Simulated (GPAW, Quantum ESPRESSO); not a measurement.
# Core-hole calculation of the Al K edge in Al (Aluminum, Fm-3m), part 2 of 4

Do two independent programs agree on the Al K edge of Al (Aluminum, Fm-3m)? The same cell and functional are run with XSpectra and with GPAW.

Quantum ESPRESSO 7.5 and GPAW 26.7.0; core-hole supercells, plane-wave PAW LDA.

So far. Step 2 (The field without a hole (Quantum ESPRESSO)): The mesh shows no gap, so the system is treated as a metal and the core electron is put at the Fermi level (neutral cell). Step 3 (Spectrum without a core hole, Al atom 1 (Quantum …): Main maxima below 24 eV (height): 1.1 eV (0.60), 6.7 eV (1.21), 10.8 eV (1.19), 12.4 eV (1.30), 13.8 eV (1.27), 15.8 eV (1.45) and 17.2 eV (1.32). A K edge sees empty p states on the absorber.

**6. The atom with a core hole (Quantum ESPRESSO)**

Level of this step: all-electron atom with a core hole and its PAW potential, LDA, scalar-relativistic (Quantum ESPRESSO).

The frozen core must hold the hole, so the absorber gets a data set of its own.

The input, Al.lda-nl-kjpaw-1sch.ld1.in:

```
&input
   title='Al', zed=13., rel=1, iswitch=3, dft='PZ',
   config='1s1 2s2 2p6 3s2 3p2 3d-1'
/
&inputp
   file_pseudopw='Al.lda-nl-kjpaw-1sch.UPF', author='',
   lpaw=.true.,
   pseudotype=3,
   lloc=2,
   which_augfun='PSQ',
   rmatch_augfun_nc=.true.,
   nlcc=.true.,
   new_core_ps=.true.,
   rcore=1.8,
   tm=.true.,
   zval=4,
   lgipaw_reconstruction=.true., use_paw_as_gipaw=.true.
/
5
3S  1  0  2.00  0.00  1.50  1.90  0.0
3S  1  0  0.00  6.00  1.50  1.90  0.0
3P  2  1  2.00  0.00  1.50  1.90  0.0
3P  2  1  0.00  3.50  1.50  1.90  0.0
3D  3  2  0.00  1.00  1.90  1.90  0.0
```

Launch:

```console
> ld1.x < Al.lda-nl-kjpaw-1sch.ld1.in > Al.lda-nl-kjpaw-1sch.ld1.out
```

Output:

```text
     [... banner and references ...]
PAW data will be used for GIPAW calculation
     --------------------------- All-electron run ----------------------------

     Al
     scalar relativistic calculation

     atomic number is 13.00
     dft =PZ   lsd =0 sic =0 latt =0  beta=0.20 tr2=1.0E-14
     Exchange-correlation= PZ
                           (   1   1   0   0   0   0   0)
     mesh =1135 r(mesh) = 100.48924 a.u. xmin = -7.00 dx = 0.01250
     1 Ry =  13.60569312 eV, c = 137.03599908

     n l     nl                  e(Ry)          e(Ha)          e(eV)
     1 0     1S 1( 1.00)      -120.0221       -60.0110     -1632.9833
     2 0     2S 1( 2.00)        -9.6753        -4.8377      -131.6398
     2 1     2P 1( 6.00)        -7.0820        -3.5410       -96.3550
[...]
final scf error:  7.7E-15 reached in  27 iterations

     Etot =    -368.483799 Ry,    -184.241899 Ha,   -5013.477488 eV

     Ekin =     368.369951 Ry,     184.184976 Ha,    5011.928511 eV
     Encl =    -901.648541 Ry,    -450.824271 Ha,  -12267.553359 eV
     Eh   =     193.683317 Ry,      96.841659 Ha,    2635.195779 eV
     Exc  =     -28.888526 Ry,     -14.444263 Ha,    -393.048418 eV

     normalization and overlap integrals

     s(1S/1S) =  1.000000  <r> =   0.1179  <r2> =    0.0187  r(max) =   0.0779
     s(1S/2S) = -0.000713
     s(1S/3S) = -0.000202
     s(2S/2S) =  1.000000  <r> =   0.5898  <r2> =    0.4157  r(max) =   0.4712
     s(2S/3S) = -0.000104
     s(2P/2P) =  1.000000  <r> =   0.5405  <r2> =    0.3685  r(max) =   0.3906
     s(2P/3P) = -0.000071
     s(3S/3S) =  1.000000  <r> =   2.2119  <r2> =    5.7116  r(max) =   1.8177
     s(3P/3P) =  1.000000  <r> =   2.7694  <r2> =    9.2335  r(max) =   2.1384

[...]
final scf error:  7.7E-15 reached in  27 iterations

     Etot =    -368.483799 Ry,    -184.241899 Ha,   -5013.477488 eV

     Ekin =     368.369951 Ry,     184.184976 Ha,    5011.928511 eV
     Encl =    -901.648541 Ry,    -450.824271 Ha,  -12267.553359 eV
     Eh   =     193.683317 Ry,      96.841659 Ha,    2635.195779 eV
     Exc  =     -28.888526 Ry,     -14.444263 Ha,    -393.048418 eV

     normalization and overlap integrals

     s(1S/1S) =  1.000000  <r> =   0.1179  <r2> =    0.0187  r(max) =   0.0779
     s(1S/2S) = -0.000713
     s(1S/3S) = -0.000202
     s(2S/2S) =  1.000000  <r> =   0.5898  <r2> =    0.4157  r(max) =   0.4712
     s(2S/3S) = -0.000104
     s(2P/2P) =  1.000000  <r> =   0.5405  <r2> =    0.3685  r(max) =   0.3906
     s(2P/3P) = -0.000071
     s(3S/3S) =  1.000000  <r> =   2.2119  <r2> =    5.7116  r(max) =   1.8177
     s(3P/3P) =  1.000000  <r> =   2.7694  <r2> =    9.2335  r(max) =   2.1384

     ------------------------ End of All-electron run ------------------------

     ---------------------- Testing the pseudopotential ----------------------

     Al
     scalar relativistic calculation

     atomic number is 13.00   valence charge is  4.00
     dft = SLA  PZ   NOGX NOGC   lsd =0 sic =0 latt =0  beta=0.20 tr2=1.0E-14
     mesh =1135 r(mesh) = 100.48924 xmin = -7.00 dx = 0.01250

     n l     nl             e AE (Ry)        e PS (Ry)    De AE-PS (Ry)
     1 0     3S   1( 2.00)       -0.76511       -0.76512        0.00000
     2 1     3P   1( 2.00)       -0.31467       -0.31467        0.00000

     eps = 9.0E-16  iter =  3

     Etot =    -368.483799 Ry,    -184.241899 Ha,   -5013.477488 eV
     Etotps =   -33.854001 Ry,     -16.927001 Ha,    -460.607151 eV

     Ekin =      10.385274 Ry,       5.192637 Ha,     141.298852 eV
     Encl =     -21.201173 Ry,     -10.600586 Ha,    -288.456650 eV
     Ehrt =       5.850422 Ry,       2.925211 Ha,      79.599050 eV
     Ecxc =     -28.888525 Ry,     -14.444262 Ha,    -393.048403 eV
     (Ecc =      -0.391653 Ry,      -0.195827 Ha,      -5.328711 eV)

     ---------------------- End of pseudopotential test ----------------------
```

Run time: 0.65 s. Hardware: 1 MPI rank of Arm Neoverse V2, shared host; peak memory 0.12 GiB.

Removing the core electron and adding it to the valence shell costs the free atom 1565.2 eV.

**7. Supercell with XCH, Al atom 1 (Quantum ESPRESSO)**

The holes are 5.7 Å apart. The excited electron is kept in the cell, where it fills the lowest empty states and screens the hole.

The input, scf.in:

```
&control
   calculation='scf', prefix='x', pseudo_dir='../pp', outdir='tmp', tprnfor=.true.
/
&system
   ibrav=0, nat=8, ntyp=2, nbnd=17
   ecutwfc=40, ecutrho=220
   occupations='smearing', smearing='mv', degauss=0.015
/
&electrons
   conv_thr=8.0e-08, electron_maxstep=120
   mixing_beta=0.5
/
ATOMIC_SPECIES
Al0 1.0 Al.lda-nl-kjpaw-1sch.UPF
Al 1.0 Al.lda-nl-kjpaw.UPF
CELL_PARAMETERS angstrom
  0.00000000 4.04961000 4.04961000
  4.04961000 0.00000000 4.04961000
  4.04961000 4.04961000 0.00000000
ATOMIC_POSITIONS crystal
Al0  0.00000000 0.00000000 0.00000000
Al   0.00000000 0.00000000 0.50000000
Al   0.00000000 0.50000000 0.00000000
Al   0.50000000 0.00000000 0.00000000
Al   0.00000000 0.50000000 0.50000000
Al   0.50000000 0.00000000 0.50000000
Al   0.50000000 0.50000000 0.00000000
Al   0.50000000 0.50000000 0.50000000
K_POINTS automatic
6 6 6 0 0 0
```

Launch:

```console
> OMP_NUM_THREADS=1 mpirun --oversubscribe --bind-to none -np 4 pw.x -nk 4 -in scf.in > scf.out
```

Output:

```text
     [... banner and references ...]
[banner, memory and clock lines left out]
using ibrav=0 with symmetry is DISCOURAGED, use correct ibrav instead

     G-vector sticks info

     bravais-lattice index     =            0
     lattice parameter (alat)  =      10.8225  a.u.
     unit-cell volume          =     896.3264 (a.u.)^3
     number of atoms/cell      =            8
     number of atomic types    =            2
     number of electrons       =        25.00
     number of Kohn-Sham states=           17
     kinetic-energy cutoff     =      40.0000  Ry
     charge density cutoff     =     220.0000  Ry
     scf convergence threshold =      8.0E-08
     mixing beta               =       0.5000
     number of iterations used =            8  plain     mixing
     Exchange-correlation= SLA  PZ   NOGX NOGC
                           (   1   1   0   0   0   0   0)

     celldm(1)=  10.822487  celldm(2)=   0.000000  celldm(3)=   0.000000
     celldm(4)=   0.000000  celldm(5)=   0.000000  celldm(6)=   0.000000

     crystal axes: (cart. coord. in units of alat)
               a(1) = (   0.000000   0.707107   0.707107 )
               a(2) = (   0.707107   0.000000   0.707107 )
               a(3) = (   0.707107   0.707107   0.000000 )

     reciprocal axes: (cart. coord. in units 2 pi/alat)
               b(1) = ( -0.707107  0.707107  0.707107 )
               b(2) = (  0.707107 -0.707107  0.707107 )
               b(3) = (  0.707107  0.707107 -0.707107 )

     PseudoPot. #1 for Al:     Pseudo is Projector augmented-wave + core cor, Zval =  4.0

     PseudoPot. #2 for Al:     Pseudo is Projector augmented-wave + core cor, Zval =  3.0

[...]
iteration #  6     ecut=    40.00 Ry     beta= 0.50
     Davidson diagonalization with overlap
     ethr =  5.22E-09,  avg # of iterations =  4.3

     total energy              =    -297.53892408 Ry
     estimated scf accuracy    <       0.00000020 Ry

     iteration #  7     ecut=    40.00 Ry     beta= 0.50
     Davidson diagonalization with overlap
     ethr =  7.99E-10,  avg # of iterations =  3.8

     End of self-consistent calculation

          k = 0.0000 0.0000 0.0000 (  3839 PWs)   bands (ev):

    -3.6037   1.9423   2.8706   2.8706   2.8706   3.2527   3.3723   3.3723
     3.3723   4.6537   4.6537   4.6537   5.6256   6.1338   6.1338  12.3673
    12.3674

     [... bands of 15 further k-points ...]

     the Fermi energy is     7.7742 ev

!    total energy              =    -297.53892412 Ry
     total all-electron energy =     -3755.757083 Ry
     estimated scf accuracy    <       0.00000007 Ry
     smearing contrib. (-TS)   =      -0.00041900 Ry
     internal energy E=F+TS    =    -297.53850512 Ry

     The total energy is F=E-TS. E is the sum of the following terms:
     one-electron contribution =      26.12792798 Ry
     hartree contribution      =       0.32485342 Ry
     xc contribution           =     -21.24091221 Ry
     ewald contribution        =     -47.03096230 Ry
     one-center paw contrib.   =    -255.71941201 Ry

     convergence has been achieved in   7 iterations

     Forces acting on atoms (cartesian axes, Ry/au):

     atom    1 type  1   force =     0.00000000    0.00000000   -0.00000000
     atom    2 type  2   force =     0.00000000   -0.00000000   -0.00000000
     atom    3 type  2   force =    -0.00000000   -0.00000000    0.00000000
[...]
atom    7 type  2   force =    -0.00000000    0.00000000   -0.00000000
     atom    8 type  2   force =     0.00000000   -0.00000000    0.00000000

     Total force =     0.000000     Total SCF correction =     0.000000

     XML data file, charge density, pseudopotentials, collected wavefunctions
```

It took 5.4 s on 4 MPI ranks; peak memory 0.08 GiB.

Energy with the hole: -51099.678 eV, cores included.

**8. Spectrum with XCH, Al atom 1 (Quantum ESPRESSO)**

The Lanczos recursion gives the spectrum without computing empty bands; each polarisation needs a run of its own on the full k mesh. xe0 is set between filled and empty states, and states below it are cut, here at the Fermi level, which holds the excited electron. The file of filecore holds the core orbital, taken from the hole-free data set.

The input, xspectra.in:

```
&input_xspectra
   calculation='xanes_dipole', edge='K'
   prefix='x', outdir='tmp', xiabs=1, xe0=7.7742
   xonly_plot=.false., x_save_file='xanes.sav'
   xniter=3000, xcheck_conv=20, xerror=0.005
   xcoordcrys=.false., xepsilon(1)=1, xepsilon(2)=0, xepsilon(3)=0
/
&plot
   xnepoint=413, xemin=-10, xemax=45, terminator=.true., cut_occ_states=.true.
   xgamma=0.4
/
&pseudos
   filecore='../Al.wfc'
/
&cut_occ
   cut_desmooth=0.1, cut_stepl=0.05, cut_stepu=0.05, cut_ierror=1e-5
/
6 6 6 0 0 0
```

Launch:

```console
> OMP_NUM_THREADS=1 mpirun --oversubscribe --bind-to none -np 4 xspectra.x -nk 4 -in xspectra.in > xspectra.out
```

Output:

```text
     [... banner and references ...]
Reading input_file

     calculation: xanes_dipole

     xepsilon  [cartesian coordinates]:   1.000000   0.000000   0.000000

     xonly_plot: FALSE
        => complete calculation: Lanczos + spectrum plot

     filecore (core-wavefunction file): ../Al.wfc

     main plot parameters:
        cut_occ_states: TRUE
        gamma_mode:  constant
        -> using xgamma [eV]:  0.40
        xemin [eV]: -10.00
        xemax [eV]:  45.00
        xnepoint:  413
        xe0 [eV]:   7.774200 (energy zero read in input file)

     WARNING: variable ef_r is obsolete

                      Reading SCF save directory: x.save

     tmp/x.save/

     Exchange-correlation= PZ
                           (   1   1   0   0   0   0   0)

     G-vector sticks info

                           Getting the Fermi energy

     From SCF save directory:
        ehomo [eV]:    7.9692 (highest occupied level)
        elumo [eV]:    8.2041 (lowest occupied level)
        ef    [eV]:    7.9692

     -> ef (in eV) will be written in x_save_file

                           Energy zero of the spectrum

     -> ef will NOT be used as energy zero of the spectrum
       (because xe0 read in input file)

     G-vector sticks info

     bravais-lattice index     =            0
     lattice parameter (alat)  =      10.8225  a.u.
     unit-cell volume          =     896.3264 (a.u.)^3
     number of atoms/cell      =            8
     number of atomic types    =            2
     number of electrons       =        25.00
     number of Kohn-Sham states=           17
     kinetic-energy cutoff     =      40.0000  Ry
     charge density cutoff     =     220.0000  Ry
     Exchange-correlation= PZ
                           (   1   1   0   0   0   0   0)

     celldm(1)=  10.822487  celldm(2)=   0.000000  celldm(3)=   0.000000
     celldm(4)=   0.000000  celldm(5)=   0.000000  celldm(6)=   0.000000

     crystal axes: (cart. coord. in units of alat)
               a(1) = (   0.000000   0.707107   0.707107 )
               a(2) = (   0.707107   0.000000   0.707107 )
               a(3) = (   0.707107   0.707107   0.000000 )

     reciprocal axes: (cart. coord. in units 2 pi/alat)
               b(1) = ( -0.707107  0.707107  0.707107 )
               b(2) = (  0.707107 -0.707107  0.707107 )
               b(3) = (  0.707107  0.707107 -0.707107 )

     PseudoPot. #1 for Al:     Pseudo is Projector augmented-wave + core cor, Zval =  4.0

     PseudoPot. #2 for Al:     Pseudo is Projector augmented-wave + core cor, Zval =  3.0

     atomic species   valence    mass     pseudopotential
     Al0               4.00     1.00000     Al( 1.00)
     Al                3.00     1.00000     Al( 1.00)

     48 Sym. Ops., with inversion, found

   Cartesian axes

     site n.     atom                  positions (alat units)
         1        Al0    tau(   1) = (   0.0000000   0.0000000   0.0000000  )
         2        Al     tau(   2) = (   0.3535534   0.3535534   0.0000000  )
         3        Al     tau(   3) = (   0.3535534   0.0000000   0.3535534  )
         4        Al     tau(   4) = (   0.0000000   0.3535534   0.3535534  )
         5        Al     tau(   5) = (   0.7071068   0.3535534   0.3535534  )
         6        Al     tau(   6) = (   0.3535534   0.7071068   0.3535534  )
         7        Al     tau(   7) = (   0.3535534   0.3535534   0.7071068  )
         8        Al     tau(   8) = (   0.7071068   0.7071068   0.7071068  )

     number of k points=   216  Marzari-Vanderbilt smearing, width (Ry)=  0.0150

     Number of k-points >= 100: set verbosity='high' to print them.

     Dense  grid:    49493 G-vectors     FFT dimensions: (  54,  54,  54)

     Smooth grid:    30731 G-vectors     FFT dimensions: (  45,  45,  45)

     The potential is recalculated from file :
     tmp/x.save/charge-density

     Starting wfcs are   32 atomic wfcs
     Checking if some PAW data can be deallocated...

               Reading core wavefunction file for the absorbing atom

     ../Al.wfc successfully read

                              Attributing the PAW radii
                     for the absorbing atom [units: Bohr radius]

        PAW proj 1: r_paw(l= 0)= 2.85  (1.5*r_cut)
        PAW proj 2: r_paw(l= 0)= 2.85  (1.5*r_cut)
        PAW proj 3: r_paw(l= 1)= 2.85  (1.5*r_cut)
        PAW proj 4: r_paw(l= 1)= 2.85  (1.5*r_cut)

        NB: The calculation will not necessary use all these r_paw values.
            - For a edge in the electric-dipole approximation,
              only the r_paw(l=1) values are used.
            - For a K edge in the electric-quadrupole approximation,
              only the r_paw(l=2) values are used.

            - For a L2 or L3 edge in the electric-quadrupole approximation,

              all projectors (s, p and d) are used.

                          Starting XANES calculation
                     in the electric dipole approximation

     Method of calculation based on the Lanczos recursion algorithm
        - STEP 1: Construction of a kpoint-dependent Lanczos basis,
          in which the Hamiltonian is tridiagonal (each 'iter'
          corresponds to the calculation of one more Lanczos vector)
        - STEP 2: Calculation of the cross-section as a continued fraction
          averaged over the k-points.

     ... Begin STEP 1 ...

        Radial transition matrix element(s) used in the calculation of the
        initial vector of the Lanczos basis (|tilde{phi}_abs> normalized)
        | For PAW proj. (l=1) #1: radial matrix element =   0.026636768
        | For PAW proj. (l=1) #2: radial matrix element =   0.041269511

NB: the    54 k-point are not all listed below because npool=  4
        |-------------------------------------------------------------
        ! k-point #     1:  ( 0.0000,  0.0000,  0.0000),  0.0093,   1
        |-------------------------------------------------------------
 okvan= T
        |   Norm of the initial Lanczos vector: 0.27061169E-01
        |   Estimated error at iter     20:   1.00627156
        |   Estimated error at iter     40:   0.78356076
        |   Estimated error at iter     60:   0.32003048
        |   Estimated error at iter     80:   0.05001874
        |   Estimated error at iter    100:   0.01950446
        !   => CONVERGED at iter    120 with error=  0.00001742
        |-------------------------------------------------------------
        ! k-point #     2:  ( 0.1179,  0.1179, -0.1179),  0.0093,   1
        |-------------------------------------------------------------
 okvan= T
        |   Norm of the initial Lanczos vector: 0.27061168E-01
[...]
!   => CONVERGED at iter    300 with error=  0.00350237
        |-------------------------------------------------------------
     [... 51 further k-points ...]
        ! k-point #    54:  ( 0.7071,  0.4714, -0.2357),  0.0093,   1
        |-------------------------------------------------------------
 okvan= T
        |   Norm of the initial Lanczos vector: 0.27061160E-01
[...]
|   Estimated error at iter    260:   0.00885263
        |   Estimated error at iter    280:   0.01446627
        |   Estimated error at iter    300:   0.00855134
        !   => CONVERGED at iter    320 with error=  0.00437542

     Results of STEP 1 successfully written in x_save_file
     x_save_file name:
     ->  xanes.sav
     x_save_file version:  2

     ... End STEP 1 ...

     ... Begin STEP 2 ...

     The spectrum is calculated using the following parameters:
        xe0 [eV]:    7.7742
        the occupied states are elimintate from the spectrum
        xemin [eV]: -10.00
        xemax [eV]:  45.00
        xnepoint:  413
        constant broadening parameter [eV]:    0.400
        Core level energy [eV]:  -1559.
         (from electron binding energy of neutral atoms in X-ray data booklet)

     Cross-section successfully written in xanes.dat

     ... End STEP 2 ...

                                END JOB XSpectra
```

Wall time 47 s (4 MPI ranks); peak memory 0.07 GiB.

The Al K spectrum, Al atom 1, excited-electron core hole (neutral cell) (energy from the energy zero of the input (xe0, at the border of filled and empty states); intensity scaled to a mean of 1 over the first 20 eV; the points at xe0, where the cut of filled states can leave a spike, are interpolated):

```
E (eV)  intensity
  -2.0       0.06
  -1.4       0.08
  -0.8       0.12
  -0.2       0.27
   0.4       0.58
   1.0       0.80
   1.6       0.85
   2.2       1.02
   2.8       0.93
   3.4       1.18
   4.0       1.42
   4.6       1.25
   5.2       1.36
   5.8       1.22
   6.4       1.32
   7.0       0.96
   7.6       0.95
   8.2       1.00
   8.8       0.92
   9.4       0.91
  10.0       1.12
  10.6       0.99
  11.2       0.96
  11.8       1.26
  12.4       1.24
  13.0       1.30
  13.6       0.89
  14.2       0.89
  14.8       1.20
  15.4       0.99
  16.0       0.87
  16.6       0.92
  17.2       0.86
  17.8       0.75
  18.4       0.76
  19.0       0.81
  19.6       0.72
  20.2       0.74
  20.8       0.64
  21.4       0.60
  22.0       0.59
  22.6       0.50
  23.2       0.44
  23.8       0.33
  24.4       0.29
  25.0       0.26
  25.6       0.26
  26.2       0.29
  26.8       0.24
  27.4       0.27
  28.0       0.31
  28.6       0.48
  29.2       0.65
  29.8       0.84
  30.4       1.13
  31.0       1.38
  31.6       1.49
```

Main maxima below 24 eV (height): 2.3 eV (1.03), 4.0 eV (1.43), 5.2 eV (1.36), 6.3 eV (1.33), 12.0 eV (1.29), 13.0 eV (1.32) and 15.0 eV (1.25). 

The total-energy difference is 1563.64 eV. One term is added: -13.88 eV, since the hole is spin-paired here and a spin-polarised one costs that much less in the free atom (computed apart). The photon energy is then 1549.76 eV. The tabulated edge of the element is 1559 eV. The functional leaves an error in such absolute values: in the free atom LDA prices this hole 7.2 eV below PBE (computed apart), and PBE is itself good to a few eV.

[end of part 2 of 4]

[Banner, clock and machine lines of the logs are left out without a mark of their own.]

[Logs are printed without paths, hosts, clocks, repeated set-up lines and the standing remarks that a program may print on its own settings, such as how far it seeks lower states.]

[Hosts, paths, dates, database ids (printed as entryN), source tags and the programs' standing remarks are cut or masked in the printed files.]

[Lists of maxima count a maximum above −3 eV only where it reaches 4 % of the highest in the window and stands out from its surroundings by 2 % of it (1.5 % where it reaches 55 %); shoulders and weaker maxima are passed over, and of the rest the first, up to two pre-edge ones and the few strongest are named.]
